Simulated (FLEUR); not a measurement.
# NiI2: parallel and opposed starts, part 2 of 2

A self-consistent run ends on one state, which hangs on the start. Several orders of NiI2 are started in FLEUR and their energies compared.

FLEUR MaX-R8.1; PBE with U = 6 eV on Ni d; all-electron FLAPW, Dirac cores, scalar-relativistic bands.

So far. Step 2 (Run 1 (ferro +)): After 30 cycles the largest moment stands at 1.50 μB.

**3. Start 2: antiferro q=(0,0,1/2) +-**

Reversing part of the moments tests the sign of the couplings between them.

The cell is doubled to 6 atoms to hold this order. The mesh is halved along the doubled vector, so that both cells sample the same points. The k list default-1 (kpts.xml, not shown) is a Γ-centred 8×8×4 mesh.

inp.xml

```
<?xml version="1.0" encoding="UTF-8" standalone="no"?>
<fleurInput fleurInputVersion="0.39">
   <comment>
      NiI2
   </comment>
   <calculationSetup>
      <cutoffs Kmax="3.6" Gmax="10.8" GmaxXC="10.8" numbands="0"/>
      <scfLoop itmax="120" minDistance="0.0001" maxIterBroyd="15" imix="Anderson" alpha="0.05" precondParam="0.0" spinf="2.0" sdNocoIR="T"/>
      <coreElectrons ctail="T" frcor="F" kcrel="0" coretail_lmax="0"/>
      <xcFunctional name="pbe" relativisticCorrections="F"/>
      <magnetism jspins="2"/>
      <soc l_soc="F" theta="0.0" phi="0.0" spav="F"/>
      <expertModes spex="0" secvar="F"/>
      <geometryOptimization l_f="F" forcealpha="1.0" forcemix="BFGS" epsdisp="0.00001" epsforce="0.00001"/>
      <ldaU l_linMix="F" mixParam="0.05" spinf="1.0"/>
   </calculationSetup>
   <cell>
      <bzIntegration valenceElectrons="104.0" mode="hist" fermiSmearingEnergy="0.00183747">
         <kPointListSelection listName="default-1"/>
         <xi:include xmlns:xi="http://www.w3.org/2001/XInclude" href="kpts.xml"> </xi:include>
      </bzIntegration>
      <xi:include xmlns:xi="http://www.w3.org/2001/XInclude" href="sym.xml"> </xi:include>
      <bulkLattice scale="1.0">
         <bravaisMatrix>
            <row-1>    3.7114221087143999     2.1427906883019334    12.4775460164709919</row-1>
            <row-2>   -3.7114221087143999     2.1427906883019334    12.4775460164709919</row-2>
            <row-3>    0.0000000000000000    -8.5711627532077337    24.9550920329419839</row-3>
         </bravaisMatrix>
      </bulkLattice>
   </cell>
   <atomSpecies>
      <species name="Nickel (Ni2.001" element="Ni" atomicNumber="28">
         <mtSphere radius="2.48" gridPoints="819" logIncrement="0.015"/>
         <atomicCutoffs lmax="10" lnonsphr="8"/>
         <electronConfig flipSpins="F">
            <coreConfig>(1s1/2) (2s1/2) (2p1/2) (2p3/2)</coreConfig>
            <valenceConfig>(3s1/2) (3p1/2) (3p3/2) (4s1/2) (3d3/2) (3d5/2)</valenceConfig>
            <stateOccupation state="(3d3/2)" spinUp="2.0" spinDown="1.2"/>
            <stateOccupation state="(3d5/2)" spinUp="3.0" spinDown="1.8"/>
         </electronConfig>
         <energyParameters s="4" p="4" d="3" f="4"/>
         <ldaU l="2" U="6.0" J="0.0" l_amf="F"/>
         <lo type="SCLO" l="0" n="3" eDeriv="0"/>
         <lo type="SCLO" l="1" n="3" eDeriv="0"/>
      </species>
      <species name="Nickel (Ni-2.001" element="Ni" atomicNumber="28">
         <mtSphere radius="2.48" gridPoints="819" logIncrement="0.015"/>
         <atomicCutoffs lmax="10" lnonsphr="8"/>
         <electronConfig flipSpins="F">
            <coreConfig>(1s1/2) (2s1/2) (2p1/2) (2p3/2)</coreConfig>
            <valenceConfig>(3s1/2) (3p1/2) (3p3/2) (4s1/2) (3d3/2) (3d5/2)</valenceConfig>
            <stateOccupation state="(3d3/2)" spinUp="1.2" spinDown="2.0"/>
            <stateOccupation state="(3d5/2)" spinUp="1.8" spinDown="3.0"/>
         </electronConfig>
         <energyParameters s="4" p="4" d="3" f="4"/>
         <ldaU l="2" U="6.0" J="0.0" l_amf="F"/>
         <lo type="SCLO" l="0" n="3" eDeriv="0"/>
         <lo type="SCLO" l="1" n="3" eDeriv="0"/>
      </species>
      <species name="Iodine (I)" element="I" atomicNumber="53">
         <mtSphere radius="2.48" gridPoints="819" logIncrement="0.016"/>
         <atomicCutoffs lmax="10" lnonsphr="8"/>
         <electronConfig flipSpins="F">
            <coreConfig>(1s1/2) (2s1/2) (2p1/2) (2p3/2) (3s1/2) (3p1/2) (3p3/2) (4s1/2) (3d3/2) (3d5/2) (4p1/2) (4p3/2)</coreConfig>
            <valenceConfig>(5s1/2) (4d3/2) (4d5/2) (5p1/2) (5p3/2)</valenceConfig>
            <stateOccupation state="(5p1/2)" spinUp="0.833333" spinDown="0.833333"/>
            <stateOccupation state="(5p3/2)" spinUp="1.666667" spinDown="1.666667"/>
         </electronConfig>
         <energyParameters s="5" p="5" d="5" f="4"/>
         <lo type="SCLO" l="2" n="4" eDeriv="0"/>
      </species>
   </atomSpecies>
   <atomGroups>
      <atomGroup species="Nickel (Ni2.001">
         <relPos label="                   1">.0000000000 .0000000000 .0000000000</relPos>
         <force calculate="T" relaxXYZ="TTT"/>
      </atomGroup>
      <atomGroup species="Nickel (Ni-2.001">
         <relPos label="                   2">.0000000000 .0000000000 1.000/2.000</relPos>
         <force calculate="T" relaxXYZ="TTT"/>
      </atomGroup>
      <atomGroup species="Iodine (I)">
         <relPos label="                   3">.2604615500 .2604615500 .1302307750</relPos>
         <relPos label="                   6">-.2604615500 -.2604615500 -.1302307750</relPos>
         <force calculate="T" relaxXYZ="TTT"/>
      </atomGroup>
      <atomGroup species="Iodine (I)">
         <relPos label="                   4">.2604615500 .2604615500 -.3697692250</relPos>
         <relPos label="                   5">-.2604615500 -.2604615500 .3697692250</relPos>
         <force calculate="T" relaxXYZ="TTT"/>
      </atomGroup>
   </atomGroups>
   <output dos="F" band="F" slice="F">
      <bandDOS minEnergy="-.5*Htr" maxEnergy="0.5*Htr" sigma="0.015" storeEVData="T"/>
      <plotting iplot="0" polar="F">
         <plot TwoD="T" vec1="  1.0  0.0  0.0" vec2="  0.0  1.0  0.0" vec3="  0.0  0.0  1.0" zero="  0.0  0.0  0.0" file="plot"/>
      </plotting>
      <moessbauerParams electricFieldGradient="F" isomerShift="F" coreHyperfine="F" valenceHyperfine="F"/>
   </output>
</fleurInput>
```

crystal.txt

```
NiI2
&input film=F cartesian=F /
1.96400000000  1.13391600000  6.60283300000
-1.96400000000  1.13391600000  6.60283300000
0.00000000000  -4.53566400000  13.20566600000
1.8897261246
1.0 1.0 1.0

6
28 0.00000000000  0.00000000000  0.00000000000 : 2.001
28 0.00000000000  0.00000000000  0.50000000000 : -2.001
53 0.26046155000  0.26046155000  0.13023077500
53 0.26046155000  0.26046155000  0.63023077500
53 0.73953845000  0.73953845000  0.36976922500
53 0.73953845000  0.73953845000  0.86976922500

&kpt div1=8 div2=8 div3=4 gamma=T /
```

Started as:

```
> OMP_NUM_THREADS=1 inpgen -f crystal.txt > inpgen.log  # inp.xml is then edited as shown
> OMP_NUM_THREADS=1 mpirun -n 8 fleur_MPI > fleur.log
```

The program printed:

```text
[banner, memory and clock lines left out]
Welcome to FLEUR        (www.flapw.de)
      MaX-Release 8.1          (www.max-centre.eu)

 ========== k-point set info ==========
 Selected k-point list: default-1
 k-point list type: mesh
 0 x 0 x 0
 Number of k points: 80

 ------------Calculation Setup---------------------------
 Number of PE/node        :            8
 Number of OMP-threads    :            1
 k-points in parallel     :            8
 pe's per k-point         :            1
 No of k-point loops      :           10
 Eigenvalue solver        :       lapack
 Number of basis functions:         1029
 Approximate size of matrices (H+S) per k-point:         0.016 GB
 no density matrix found ... skipping LDA+U
 Reset of history
 Iteration:     1   Distance:      23.16163936 me/bohr^3
 Iteration:     2   Distance:      23.25359588 me/bohr^3
 Iteration:     3   Distance:      18.83572645 me/bohr^3
 Iteration:     4   Distance:      13.83652934 me/bohr^3
 Iteration:     5   Distance:      12.65459737 me/bohr^3
 Iteration:     6   Distance:       9.53820377 me/bohr^3
 Iteration:     7   Distance:       9.37111884 me/bohr^3
 Iteration:     8   Distance:       6.69389553 me/bohr^3
 Iteration:     9   Distance:       6.23412984 me/bohr^3
 Iteration:    10   Distance:       4.74637414 me/bohr^3
[... 18 iterations left out ...]
 Iteration:    29   Distance:       0.00237390 me/bohr^3
 Iteration:    30   Distance:       0.00230013 me/bohr^3
 Iteration:    31   Distance:       0.00204663 me/bohr^3
 Iteration:    32   Distance:       0.00120559 me/bohr^3
 Iteration:    33   Distance:       0.00066338 me/bohr^3
 Iteration:    34   Distance:       0.00047067 me/bohr^3
 Iteration:    35   Distance:       0.00031630 me/bohr^3
 Iteration:    36   Distance:       0.00024999 me/bohr^3
 Iteration:    37   Distance:       0.00014713 me/bohr^3
 Iteration:    38   Distance:       0.00009638 me/bohr^3

 ********************************************************************
 Run finished successfully
 Stop message:
   all done
 ********************************************************************

--- out.xml (last complete iteration) ---
<iteration numberForCurrentRun="   38" overallNumber="   38">
         [... left out ...]
         <bandgap value="1.5998703924" units="eV"/>
         <sumValenceSingleParticleEnergies value="-99.6137116507" units="Htr"/>
         <FermiEnergy value="0.1675611339" units="Htr"/>
         <valenceDensity>
            <mtCharges spin="1">
               <mtCharge atomType="1" total="9.3549492" s="1.2128764" p="3.2247506" d="4.8979883" f="0.0156409"/>
               <mtCharge atomType="2" total="7.8446960" s="1.2057480" p="3.2214970" d="3.3981144" f="0.0157706"/>
               <mtCharge atomType="3" total="7.3360114" s="0.7881632" p="1.5342763" d="5.0075733" f="0.0048012"/>
               <mtCharge atomType="4" total="7.2810059" s="0.7858317" p="1.4823853" d="5.0069659" f="0.0046631"/>
            </mtCharges>
            <mtCharges spin="2">
               <mtCharge atomType="1" total="7.8446969" s="1.2057480" p="3.2214971" d="3.3981153" f="0.0157706"/>
               <mtCharge atomType="2" total="9.3549490" s="1.2128764" p="3.2247505" d="4.8979882" f="0.0156409"/>
               <mtCharge atomType="3" total="7.2810057" s="0.7858317" p="1.4823851" d="5.0069659" f="0.0046631"/>
               <mtCharge atomType="4" total="7.3360113" s="0.7881632" p="1.5342762" d="5.0075733" f="0.0048012"/>
            </mtCharges>
            <spinDependentCharge spin="1" total="52.0000000" interstitial="5.5663203" mtSpheres="46.4336797"/>
            <spinDependentCharge spin="2" total="52.0000000" interstitial="5.5663201" mtSpheres="46.4336799"/>
            <totalCharge value="104.0000000000"/>
         </valenceDensity>
         [... left out ...]
         <magneticMomentsInMTSpheres units="muBohr">
            <globalMagMoment atomType="1" vec="0.00000   0.00000   1.51025"/>
            <localMagMoment atomType="1" vec="0.00000   0.00000   1.51025"/>
            <globalMagMoment atomType="2" vec="0.00000   0.00000  -1.51025"/>
            <localMagMoment atomType="2" vec="0.00000   0.00000  -1.51025"/>
            <globalMagMoment atomType="3" vec="0.00000   0.00000   0.05501"/>
            <localMagMoment atomType="3" vec="0.00000   0.00000   0.05501"/>
            <globalMagMoment atomType="4" vec="0.00000   0.00000  -0.05500"/>
            <localMagMoment atomType="4" vec="0.00000   0.00000  -0.05500"/>
         </magneticMomentsInMTSpheres>
         [... left out ...]
         <totalEnergy value="   -31517.7954907582" units="Htr">
            <sumOfEigenvalues value="   -19098.3637277028">
               <coreElectrons value="-18998.7500160522"/>
               <valenceElectrons value="-99.6137116507"/>
            </sumOfEigenvalues>
            <densityCoulombPotentialIntegral value="-51256.9408836212"/>
            <densityEffectivePotentialIntegral value="-52371.0485177058"/>
            <chargeDenXCDenIntegral value="-854.0511606658"/>
            <FockExchangeEnergyValence value="0.0000000000"/>
            <FockExchangeEnergyCore value="0.0000000000"/>
         [... left out ...]
            <dftUCorrection value="-1.6975779071"/>
            <tkbTimesEntropy value="0.0000000000"/>
            <freeEnergy value="-31517.7954907582"/>
            <extrapolationTo0K value="-31517.7954907582"/>
         </totalEnergy>
         [... left out ...]
         <ldaUDensityMatrixConvergence>
            <distance spin="1" distance="0.000018"/>
            <distance spin="2" distance="0.000016"/>
         </ldaUDensityMatrixConvergence>
         <densityConvergence units="me/bohr^3">
            <chargeDensity spin="1" distance="0.0000729340"/>
            <chargeDensity spin="2" distance="0.0000620127"/>
            <overallChargeDensity distance="0.0000950855"/>
            <spinDensity distance="0.0000963777"/>
         </densityConvergence>
      </iteration>
```

It took 5 min on 8 MPI ranks of AMD EPYC 9R45, shared host; peak memory 1.4 GiB; 40 min of CPU time.

Spin moment in the muffin-tin sphere by atom:

```csv
atom,spin moment in the muffin-tin sphere (μB)
Ni1,1.51
Ni2,-1.51
I3,0.06
I4,-0.06
I5,-0.06
I6,0.06
```

Read from the output:

| Quantity | Value |
| --- | --- |
| free energy | -857642.9067 eV |
| program's band gap on this mesh (in a metal only a level spacing) | 1.600 eV |
| magnetization | 0 μB |
| final state | antiferromagnetic |

It lies 8.64 meV a seeded atom over the first start, and its largest moment is 1.51 μB against 1.50 μB.

**4. Run 3 (no spin polarisation)**

A spinless run shows what the cell costs with no moments; under a U that can hold a penalty on part-filled orbitals beside the lost exchange.

The k list default-1 (kpts.xml, not shown) is a Γ-centred 8×8×8 mesh.

inp.xml

```
<?xml version="1.0" encoding="UTF-8" standalone="no"?>
<fleurInput fleurInputVersion="0.39">
   <comment>
      NiI2
   </comment>
   <calculationSetup>
      <cutoffs Kmax="3.6" Gmax="10.8" GmaxXC="10.8" numbands="0"/>
      <scfLoop itmax="120" minDistance="0.0001" maxIterBroyd="15" imix="Anderson" alpha="0.05" precondParam="0.0" spinf="2.0" sdNocoIR="T"/>
      <coreElectrons ctail="T" frcor="F" kcrel="0" coretail_lmax="0"/>
      <xcFunctional name="pbe" relativisticCorrections="F"/>
      <magnetism jspins="1"/>
      <soc l_soc="F" theta="0.0" phi="0.0" spav="F"/>
      <expertModes spex="0" secvar="F"/>
      <geometryOptimization l_f="F" forcealpha="1.0" forcemix="BFGS" epsdisp="0.00001" epsforce="0.00001"/>
      <ldaU l_linMix="F" mixParam="0.05" spinf="1.0"/>
   </calculationSetup>
   <cell>
      <bzIntegration valenceElectrons="52.0" mode="hist" fermiSmearingEnergy="0.00183747">
         <kPointListSelection listName="default-1"/>
         <xi:include xmlns:xi="http://www.w3.org/2001/XInclude" href="kpts.xml"> </xi:include>
      </bzIntegration>
      <xi:include xmlns:xi="http://www.w3.org/2001/XInclude" href="sym.xml"> </xi:include>
      <bulkLattice scale="1.0">
         <bravaisMatrix>
            <row-1>    3.7114222254238851     2.1427906209143002    12.4775460164709919</row-1>
            <row-2>   -3.7114222254238851     2.1427906209143002    12.4775460164709919</row-2>
            <row-3>    0.0000000000000000    -4.2855812418474972    12.4775460164709919</row-3>
         </bravaisMatrix>
      </bulkLattice>
   </cell>
   <atomSpecies>
      <species name="Nickel (Ni)" element="Ni" atomicNumber="28">
         <mtSphere radius="2.48" gridPoints="819" logIncrement="0.015"/>
         <atomicCutoffs lmax="10" lnonsphr="8"/>
         <electronConfig flipSpins="F">
            <coreConfig>(1s1/2) (2s1/2) (2p1/2) (2p3/2)</coreConfig>
            <valenceConfig>(3s1/2) (3p1/2) (3p3/2) (4s1/2) (3d3/2) (3d5/2)</valenceConfig>
            <stateOccupation state="(3d3/2)" spinUp="1.600000" spinDown="1.600000"/>
            <stateOccupation state="(3d5/2)" spinUp="2.400000" spinDown="2.400000"/>
         </electronConfig>
         <energyParameters s="4" p="4" d="3" f="4"/>
         <ldaU l="2" U="6.0" J="0.0" l_amf="F"/>
         <lo type="SCLO" l="0" n="3" eDeriv="0"/>
         <lo type="SCLO" l="1" n="3" eDeriv="0"/>
      </species>
      <species name="Iodine (I)" element="I" atomicNumber="53">
         <mtSphere radius="2.48" gridPoints="819" logIncrement="0.016"/>
         <atomicCutoffs lmax="10" lnonsphr="8"/>
         <electronConfig flipSpins="F">
            <coreConfig>(1s1/2) (2s1/2) (2p1/2) (2p3/2) (3s1/2) (3p1/2) (3p3/2) (4s1/2) (3d3/2) (3d5/2) (4p1/2) (4p3/2)</coreConfig>
            <valenceConfig>(5s1/2) (4d3/2) (4d5/2) (5p1/2) (5p3/2)</valenceConfig>
            <stateOccupation state="(5p1/2)" spinUp="0.833333" spinDown="0.833333"/>
            <stateOccupation state="(5p3/2)" spinUp="1.666667" spinDown="1.666667"/>
         </electronConfig>
         <energyParameters s="5" p="5" d="5" f="4"/>
         <lo type="SCLO" l="2" n="4" eDeriv="0"/>
      </species>
   </atomSpecies>
   <atomGroups>
      <atomGroup species="Nickel (Ni)">
         <relPos label="                   1">.0000000000 .0000000000 .0000000000</relPos>
         <force calculate="T" relaxXYZ="TTT"/>
      </atomGroup>
      <atomGroup species="Iodine (I)">
         <relPos label="                   2">.2604615500 .2604615500 .2604615500</relPos>
         <relPos label="                   3">-.2604615500 -.2604615500 -.2604615500</relPos>
         <force calculate="T" relaxXYZ="TTT"/>
      </atomGroup>
   </atomGroups>
   <output dos="F" band="F" slice="F">
      <bandDOS minEnergy="-.5*Htr" maxEnergy="0.5*Htr" sigma="0.015" storeEVData="T"/>
      <plotting iplot="0" polar="F">
         <plot TwoD="T" vec1="  1.0  0.0  0.0" vec2="  0.0  1.0  0.0" vec3="  0.0  0.0  1.0" zero="  0.0  0.0  0.0" file="plot"/>
      </plotting>
      <moessbauerParams electricFieldGradient="F" isomerShift="F" coreHyperfine="F" valenceHyperfine="F"/>
   </output>
</fleurInput>
```

crystal.txt

```
NiI2
&input film=F cartesian=F /
1.96400006176  1.13391596434  6.60283300000
-1.96400006176  1.13391596434  6.60283300000
0.00000000000  -2.26783192869  6.60283300000
1.8897261246
1.0 1.0 1.0

3
28 0.00000000000  0.00000000000  0.00000000000
53 0.26046155000  0.26046155000  0.26046155000
53 0.73953845000  0.73953845000  0.73953845000

&kpt div1=8 div2=8 div3=8 gamma=T /
```

The program printed:

```text
[banner, memory and clock lines left out]
Welcome to FLEUR        (www.flapw.de)
      MaX-Release 8.1          (www.max-centre.eu)

 ========== k-point set info ==========
 Selected k-point list: default-1
 k-point list type: mesh
 0 x 0 x 0
 Number of k points: 72

 [... set-up left out ...]
 no density matrix found ... skipping LDA+U
 Reset of history
 Iteration:     1   Distance:      21.26585439 me/bohr^3
 Iteration:     2   Distance:      20.43390372 me/bohr^3
 Iteration:     3   Distance:      13.86081975 me/bohr^3
 Iteration:     4   Distance:       7.39135983 me/bohr^3
[...]
<sumOfEigenvalues value="    -9548.5408670465">
               <coreElectrons value="-9499.8298333715"/>
               <valenceElectrons value="-48.7110336750"/>
            </sumOfEigenvalues>
         [... left out ...]
            <freeEnergy value="-15758.8430016810"/>
            <extrapolationTo0K value="-15758.8420937507"/>
         </totalEnergy>
         [... left out ...]
         <ldaUDensityMatrixConvergence>
            <distance spin="1" distance="0.000004"/>
         </ldaUDensityMatrixConvergence>
         <densityConvergence units="me/bohr^3">
            <chargeDensity spin="1" distance="0.0000841245"/>
         </densityConvergence>
      </iteration>
```

The job ended after 22 s (8 MPI ranks; peak memory 0.55 GiB).

Numbers from this step:

```
free energy                                                       : -428819.9637 eV
program's band gap on this mesh (in a metal only a level spacing) : 0.002708 eV
final state                                                       : non-magnetic (no spin polarisation)
```

It lies 1498 meV a seeded atom over the first start.

**5. Ranking**

Free energies are divided by the number of seeded atoms, so that cells of unlike size compare. Wavevectors q in the names are fractions of the primitive cell's reciprocal vectors.

Orders:

```csv
start,final state,typed order kept,energy over the lowest (meV a seeded atom),largest sphere moment (μB),net moment (μB a primitive cell),mesh matched,CPU time (s)
ferro +,ferromagnetic,yes,0,1.504,2,yes,456.3
"antiferro q=(0,0,1/2) +-",antiferromagnetic,yes,8.637,1.51,0,yes,2382
no spin polarisation,non-magnetic,-,1498,0,0,yes,174.6
```

**6. Summary of results**

* lowest state found: ferromagnetic (typed ferro +)
* largest site spin moment: 1.50 μB
* next finished state: antiferromagnetic, 8.64 meV a seeded atom higher
* spinless run over the lowest (under a U no clean measure of the moments): 1498 meV a seeded atom

In words: The lowest state found is ferromagnetic, reached from the start ferro +, with moments up to 1.50 μB. The next finished state costs 8.6 meV a seeded atom. Under a U a spinless run can be left with part-filled orbitals, which the U penalises, or fall into a low-spin state, so its energy is no clean measure of what the moments gain. Only 3 starts were tried; other patterns of signs, canted and longer-period orders were not.

[Logs and program files are shortened in this print: banners, set-up blocks, solver, clock and traceback lines can be left out without a mark of their own.]

[Logs are printed without paths, hosts, clocks, repeated set-up lines and the standing remarks that a program may print on its own settings, such as how far it seeks lower states.]

[Hosts, paths, dates, database ids (printed as entryN), source tags and the programs' standing remarks are cut or masked in the printed files.]

[Where a cell is said to come from a database of computed structures, the database is the Materials Project.]
